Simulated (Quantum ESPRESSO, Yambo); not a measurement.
Planning a run of Yambo 5.3.0 on LiTaO3 (R3c). The input:

```
optics
bss
bse
em1s
dipoles
rim_cut
RandQpts= 1000000
RandGvec= 1 RL
Chimod= "HARTREE"
BSKmod= "HARTREE"
BSEmod= "resonant"
BSSmod= "h"
BSENGexx= 30 Ry
BSENGBlk= 6 Ry
% BSEQptR
 1 | 1 |
%
% BSEBands
 24 | 43 |
%
% BEnRange
 0 | 11 | eV
%
% BDmRange
 0.1 | 0.1 | eV
%
BEnSteps= 111
% BLongDir
 1 | 0 | 0 |
%
% BndsRnXs
 1 | 106 |
%
NGsBlkXs= 6 Ry
% LongDrXs
 1 | 1 | 1 |
%
% KfnQP_E
 1.94 | 1.0 | 1.0 |
%
BSHayTrs= -0.02
```

```sh
OMP_NUM_THREADS=2 mpirun -n 2 yambo -F bse8.in -J bse8,bse3_W -C bse8 > bse8.log
```

The stored states that it reads are on a 4×4×4 mesh. It takes space group R3c (No. 161, trigonal). The conventional cell has a = 5.154 Å, b = 5.154 Å, c = 13.783 Å, α = 90.00°, β = 90.00°, γ = 120.00°. Nearest to Li lie 6 O at 2.04 to 2.31 Å. Nearest to Ta lie 6 O at 1.91 to 2.07 Å. Nearest to O lie 2 Ta at 1.91 to 2.07 Å and 2 Li at 2.04 to 2.31 Å. Farther neighbours and most contacts between anions are not listed.

Question: Estimate wall time and host memory on 2 MPI ranks of Arm Neoverse V1, shared host.

It took 50 s; on shared hardware allow 25 s to 99 s. Peak host memory was 1.2 GiB.

The kernel grows as the square of the matrix size, and full diagonalisation as its cube.

[Paths, hosts, dates, memory and timing lines, banners, echoed tables and standing remarks are left out of the program output.]

[Logs are printed without paths, hosts, clocks, repeated set-up lines and the standing remarks that a program may print on its own settings, such as how far it seeks lower states.]

[Runs of the session that timed out or met a known fault of the program may be left out.]

[Hosts, paths, dates, database ids (printed as entryN), source tags and the programs' standing remarks are cut or masked in the printed files.]

[This study's Quantum ESPRESSO runs used version 7.5.]
